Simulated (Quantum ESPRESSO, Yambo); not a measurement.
# A GW chain in Yambo: PbSe (Clausthalite), part 2 of 3

Wanted: ground state, empty states, screening and self-energy for PbSe (Clausthalite).

Quantum ESPRESSO 7.5 and Yambo 5.3.0; PBE and many-body steps on it, plane waves. Known limits of the many-body steps: not at the basis limit; model gap, bands may invert with spin-orbit coupling; exchange with frozen shells missing; no spin-orbit coupling; coarse k mesh.

So far. Step 2 (Ground state): The gap is direct, at (0.000, 0.000, -0.500). Step 3 (Bands along the symmetry lines): The gap is 0.297 eV, as in the run before at this level.

## (4) Empty states on the mesh, 4×4×4 mesh, 145 bands

Level of this step: DFT, PBE, plane waves, norm-conserving pseudopotentials (Quantum ESPRESSO).

The sums over transitions need many empty states on a uniform mesh; this step solves for them.

The input, pw.in:

```
&control
  calculation = 'nscf'
  prefix = 'x'
  outdir = 'o'
  pseudo_dir = 'pseudo'
/
&system
  ibrav = 0
  nat = 2
  ntyp = 2
  ecutwfc = 78.0
  nbnd = 145
  force_symmorphic = .true.
/
&electrons
  conv_thr = 1e-9
  electron_maxstep = 80
  diago_full_acc = .true.
  diago_thr_init = 5e-6
/
ATOMIC_SPECIES
  Pb 207.2 Pb.upf
  Se 78.971 Se.upf
CELL_PARAMETERS angstrom
  -0.0000000000 3.0606500000 3.0606500000
  3.0606500000 -0.0000000000 3.0606500000
  3.0606500000 3.0606500000 -0.0000000000
ATOMIC_POSITIONS crystal
  Pb 0.0000000000 0.0000000000 0.0000000000
  Se 0.5000000000 0.5000000000 0.5000000000
K_POINTS automatic
  4 4 4 0 0 0
```

The run is started by

```sh
> OMP_NUM_THREADS=1 mpirun -n 4 pw.x -nk 4 -in pw.in > pw.out
```

Log:

```text
[banner, memory and clock lines left out]
Program PWSCF v.7.5 starts

     Atomic positions and unit cell read from directory:
     o/x.save/

     Message from routine setup:
     using ibrav=0 with symmetry is DISCOURAGED, use correct ibrav instead

     G-vector sticks info

     bravais-lattice index     =            0
     lattice parameter (alat)  =       8.1795  a.u.
     unit-cell volume          =     386.9614 (a.u.)^3
     number of atoms/cell      =            2
     number of atomic types    =            2
     number of electrons       =        30.00
     number of Kohn-Sham states=          145
     kinetic-energy cutoff     =      78.0000  Ry
     charge density cutoff     =     312.0000  Ry
     Exchange-correlation= PBE
                           (   1   4   3   4   0   0   0)

     celldm(1)=   8.179515  celldm(2)=   0.000000  celldm(3)=   0.000000
     celldm(4)=   0.000000  celldm(5)=   0.000000  celldm(6)=   0.000000

     crystal axes: (cart. coord. in units of alat)
               a(1) = (  -0.000000   0.707107   0.707107 )
               a(2) = (   0.707107  -0.000000   0.707107 )
               a(3) = (   0.707107   0.707107  -0.000000 )

     reciprocal axes: (cart. coord. in units 2 pi/alat)
               b(1) = ( -0.707107  0.707107  0.707107 )
               b(2) = (  0.707107 -0.707107  0.707107 )
               b(3) = (  0.707107  0.707107 -0.707107 )
     Pseudo is Norm-conserving + core correction, Zval = 14.0
     Generated using ONCVPSP code by D. R. Hamann
     Using radial grid of 1678 points,  6 beta functions with:
     Pseudo is Norm-conserving + core correction, Zval = 16.0
     Generated using ONCVPSP code by D. R. Hamann
     Using radial grid of 1214 points,  6 beta functions with:
     Pb               14.00   207.20000     Pb( 1.00)
     Se               16.00    78.97100     Se( 1.00)

     48 Sym. Ops., with inversion, found

   Cartesian axes

     site n.     atom                  positions (alat units)
         1        Pb     tau(   1) = (   0.0000000   0.0000000   0.0000000  )
         2        Se     tau(   2) = (   0.7071068   0.7071068   0.7071068  )

     number of k points=     8
                       cart. coord. in units 2pi/alat
        k(    1) = (   0.0000000   0.0000000   0.0000000), wk =   0.0312500
        k(    2) = (   0.1767767   0.1767767  -0.1767767), wk =   0.2500000
        k(    3) = (  -0.3535534  -0.3535534   0.3535534), wk =   0.1250000
[...]
k(    7) = (  -0.7071068   0.0000000   0.0000000), wk =   0.0937500
        k(    8) = (  -0.7071068   0.3535534   0.0000000), wk =   0.1875000

     Dense  grid:    35845 G-vectors     FFT dimensions: (  45,  45,  45)

     The potential is recalculated from file :
     o/x.save/charge-density

     Starting wfcs are   18 randomized atomic wfcs +  127 random wfcs

     Band Structure Calculation

     End of band structure calculation

          k = 0.0000 0.0000 0.0000 (  4573 PWs)   bands (ev):

   -37.7895 -37.7895 -37.7870 -37.7870 -37.7870  -7.3297  -7.3297  -7.3297
    -7.3241  -7.3241  -4.1047   3.1820   7.6216   7.6216   7.6216  14.2055
    14.2055  14.2055  16.0233  16.0233  16.0233  17.7643  17.8571  18.5123
[...]
[... 7 further rows ...]
[...]
99.3258

          k = 0.1768 0.1768-0.1768 (  4513 PWs)   bands (ev):

[...]
[... 7 further rows ...]
[...]
99.1048

          k =-0.3536-0.3536 0.3536 (  4476 PWs)   bands (ev):

[...]
59.4865  59.7300  60.4103  60.4103  63.1718  63.9199  63.9199  64.0063
     [... 7 further rows ...]
    98.3086  98.8722  98.8722  98.8915  98.8915  99.4041  99.6387  99.6388
    99.6388

          k = 0.3536 0.0000 0.0000 (  4552 PWs)   bands (ev):

     [... further k-points ...]

     highest occupied, lowest unoccupied level (ev):     9.4902    9.7875

     XML data file, pseudopotentials, collected wavefunctions
```

It took 12 s on 4 MPI ranks of Arm Neoverse V1, shared host; peak memory 0.43 GiB; 46 s of CPU time.

Numbers from this step:

```yaml
gap: 0.2974 eV
k_of_the_valence_top: 0, 0, -0.5
k_of_the_conduction_bottom: 0, 0, -0.5
least_direct_gap: 0.2974 eV
k_points_computed: 8
lowest_point_of_the_top_converged_band_above_the_valence_top: 89.6146 eV
```

On this mesh the gap is 0.297 eV.

## (5) Conversion and set-up

This step: Yambo 5.3.0; conversion and set-up on PBE, plane waves, norm-conserving pseudopotentials.

The states are converted to the many-body program's format and the q mesh is built.

The run is started by

```sh
> (cd o/x.save; p2y > p2y.log; mv SAVE ../..); yambo > setup.log
```

Log:

```text
 Yambo, version 5.3.0

 [02] CORE Variables Setup
 =========================

  [02.01] Unit cells
  ==================

  Cell kind             :  FCC
  Atoms in the cell     :  Pb  Se
  number of Pb atoms    :  1
  number of Se atoms    :  1

  List of atomic masses
  Mass of Pb    :  207.2000
  Mass of Se    :  78.97100

  List of atomic coordinates    : [cc]
  Pb1       :  0.000000  0.000000  0.000000  order 1
  Se1       :  5.783790  5.783790  5.783790  order 2

  Alat factors          :  5.783790  5.783790  5.783790 [a.u.]
  Direct lattice volume :  386.9614 [a.u.]
  Direct lattice vectors:  A[ 1 ]  A[ 2 ]  A[ 3 ]
   A[ 1 ]: -0.000000  1.000000  1.000000  [iru]
  -0.000000  5.783790  5.783790  [cc]
   A[ 2 ]:  1.000000 -0.000000  1.000000  [iru]
   5.783790 -0.000000  5.783790  [cc]
   A[ 3 ]:  1.000000  1.000000 -0.000000  [iru]
   5.783790  5.783790 -0.000000  [cc]

  Recip. lattice volume :  0.641021 [a.u.]
  Recip. lattice vectors:  B[ 1 ]  B[ 2 ]  B[ 3 ]
   B[ 1 ]: -0.500000  0.500000  0.500000  [iku]
  -0.543172  0.543172  0.543172  [cc]
   B[ 2 ]:  0.500000 -0.500000  0.500000  [iku]
   0.543172 -0.543172  0.543172  [cc]
   B[ 3 ]:  0.500000  0.500000 -0.500000  [iku]
   0.543172  0.543172 -0.543172  [cc]

  [02.02] Symmetries
  ==================

  Inversion symmetry    : yes
  Spatial inversion     : yes
  Inversion index       :  25
  K-space Time-reversal : no
  Magnetic symmetries   : no
  Group table correct   : yes
  Symmetries units      :  [cc]

   [S  1]:   1.0000      0.41101E-17  0.41101E-17  0.41101E-17   1.0000     -0.41101E-17 -0.41101E-17 -0.41101E-17   1.0000
   [S  2]:  -1.0000     -0.41101E-17  0.41101E-17 -0.41101E-17  -1.0000     -0.41101E-17  0.41101E-17  0.41101E-17   1.0000
   [S  3]:  -1.0000      0.41101E-17 -0.41101E-17 -0.41101E-17   1.0000      0.41101E-17  0.41101E-17 -0.41101E-17  -1.0000
[...]
[... 36 further rows ...]
   [S 47]:  0.41101E-17   1.0000     -0.41101E-17 -0.41101E-17  0.41101E-17  -1.0000       1.0000     -0.41101E-17  0.41101E-17
   [S 48]:  0.41101E-17  -1.0000      0.41101E-17 -0.41101E-17 -0.41101E-17   1.0000       1.0000      0.41101E-17 -0.41101E-17

  [02.03] Reciprocal space
  ========================

  nG shells         :   354
  nG charge         :   35845
  nG WFs            :   5553
  nC WFs            :   4573
  G-vecs. in first 35 shells:  [ Number ]
     1    9   15   27   51   59   65   89  113
    137   169   181   229   259   283   307   331   339
    387   411   459   531   537   561   609   645   701
    725   749   821   869   893   941   965  1037
  ...
  Shell energy in first 35 shells:  [ mHa ]
    0.00000      442.554      590.072      1180.14      1622.70      1770.21      2360.29      2802.84      2950.36
    3540.43      3982.98      4720.57      5163.13      5310.64      5900.72      6343.27      6490.79      7080.86
[...]
Grid dimensions      :   4   4   4
  K lattice UC volume  :  0.010016 [a.u.]

  IBZ K-points                                      :   8
  BZ  K-points                                      :   64

  K/Q-points units:
  rlu = crystal or reduced units; cc = cartesian coordinates; iku = interal k-units

  K [1]          [rlu]:  0.000000  0.000000  0.000000
         WF components:   4573
  K [2]          [rlu]: -0.51579E-17 -0.51579E-17  0.25000
         WF components:   4513
  K [3]          [rlu]:  0.10316E-16  0.10316E-16 -0.50000
         WF components:   4476
  K [4]          [rlu]:  0.93036E-17  0.25000      0.25000
         WF components:   4552
  K [5]          [rlu]:  0.15474E-16  0.25000     -0.50000
         WF components:   4491
  [... 2 further k-points ...]
  K [8]          [rlu]:  0.250000 -0.500000 -0.250000
         WF components:   4488

  [02.05] Energies & Occupations
  ==============================

  [X] === General ===
  [X] Electronic Temperature                        :  0.000000  0.000000 [eV K]
  [X] Bosonic    Temperature                        :  0.000000  0.000000 [eV K]
  [X] Finite Temperature mode                       : no
  [X] El. density                                   :  0.52318E+24 [cm-3]
  [X] Fermi Level                                   :  9.490181 [eV]

  [X] === Gaps and Widths ===
  [X] Conduction Band Min                           :  0.297358 [eV]
  [X] Valence Band Max                              :  0.000000 [eV]
  [X] Filled Bands                                  :  15
  [X] Empty Bands                                   :   16  145
  [X] Direct Gap                                    :  0.297358 [eV]
  [X] Direct Gap localized at k                     :  3
  [X] Indirect Gap                                  :  0.297358 [eV]
  [X] Indirect Gap between kpts                     :  3  3
  [X] Last valence band width                       :  3.228433 [eV]
  [X] 1st conduction band width                     :  4.417936 [eV]

  E @ K [1]:  [eV]
  -47.27964 -47.27964 -47.27719 -47.27719 -47.27719 -16.81991 -16.81991 -16.81991
[...]
occ @ K [1]
[...]
E @ K [2]:  [eV]
[...]
occ @ K [2]
[...]
E @ K [3]:  [eV]
[...]
occ @ K [3]
[...]
E @ K [4]:  [eV]
[...]
occ @ K [4]
[...]
E @ K [5]:  [eV]
[...]
occ @ K [5]
[...]
[... 2 further k-points ...]
  E @ K [8]:  [eV]
[...]
occ @ K [8]
[...]
0.000000  0.000000  0.000000  0.000000  0.000000  0.000000  0.000000  0.000000
   0.000000  0.000000  0.000000  0.000000  0.000000  0.000000  0.000000  0.000000

 [03] Transferred momenta grid and indexing
 ==========================================

 IBZ Q-points                                      :   8
 BZ  Q-points                                      :   64

 K/Q-points units:
 rlu = crystal or reduced units; cc = cartesian coordinates; iku = interal k-units

 Q [1]          [rlu]:  0.000000  0.000000  0.000000
 Q [2]          [rlu]: -0.51579E-17 -0.51579E-17  0.25000
 Q [3]          [rlu]:  0.10316E-16  0.10316E-16 -0.50000
[...]
Q [7]          [rlu]: -0.18607E-16 -0.50000     -0.50000
 Q [8]          [rlu]:  0.250000 -0.500000 -0.250000

  [03.01] X indexes
  =================

   [03.01.01] Sigma indexes
   ========================

 [06] Game Over & Game summary
```

[end of part 2 of 3]

[Paths, hosts, dates, memory and timing lines, banners, echoed tables and standing remarks are left out of the program output.]

[Logs are printed without paths, hosts, clocks, repeated set-up lines and the standing remarks that a program may print on its own settings, such as how far it seeks lower states.]

[Runs of the session that timed out or met a known fault of the program may be left out.]

[Hosts, paths, dates, database ids (printed as entryN), source tags and the programs' standing remarks are cut or masked in the printed files.]
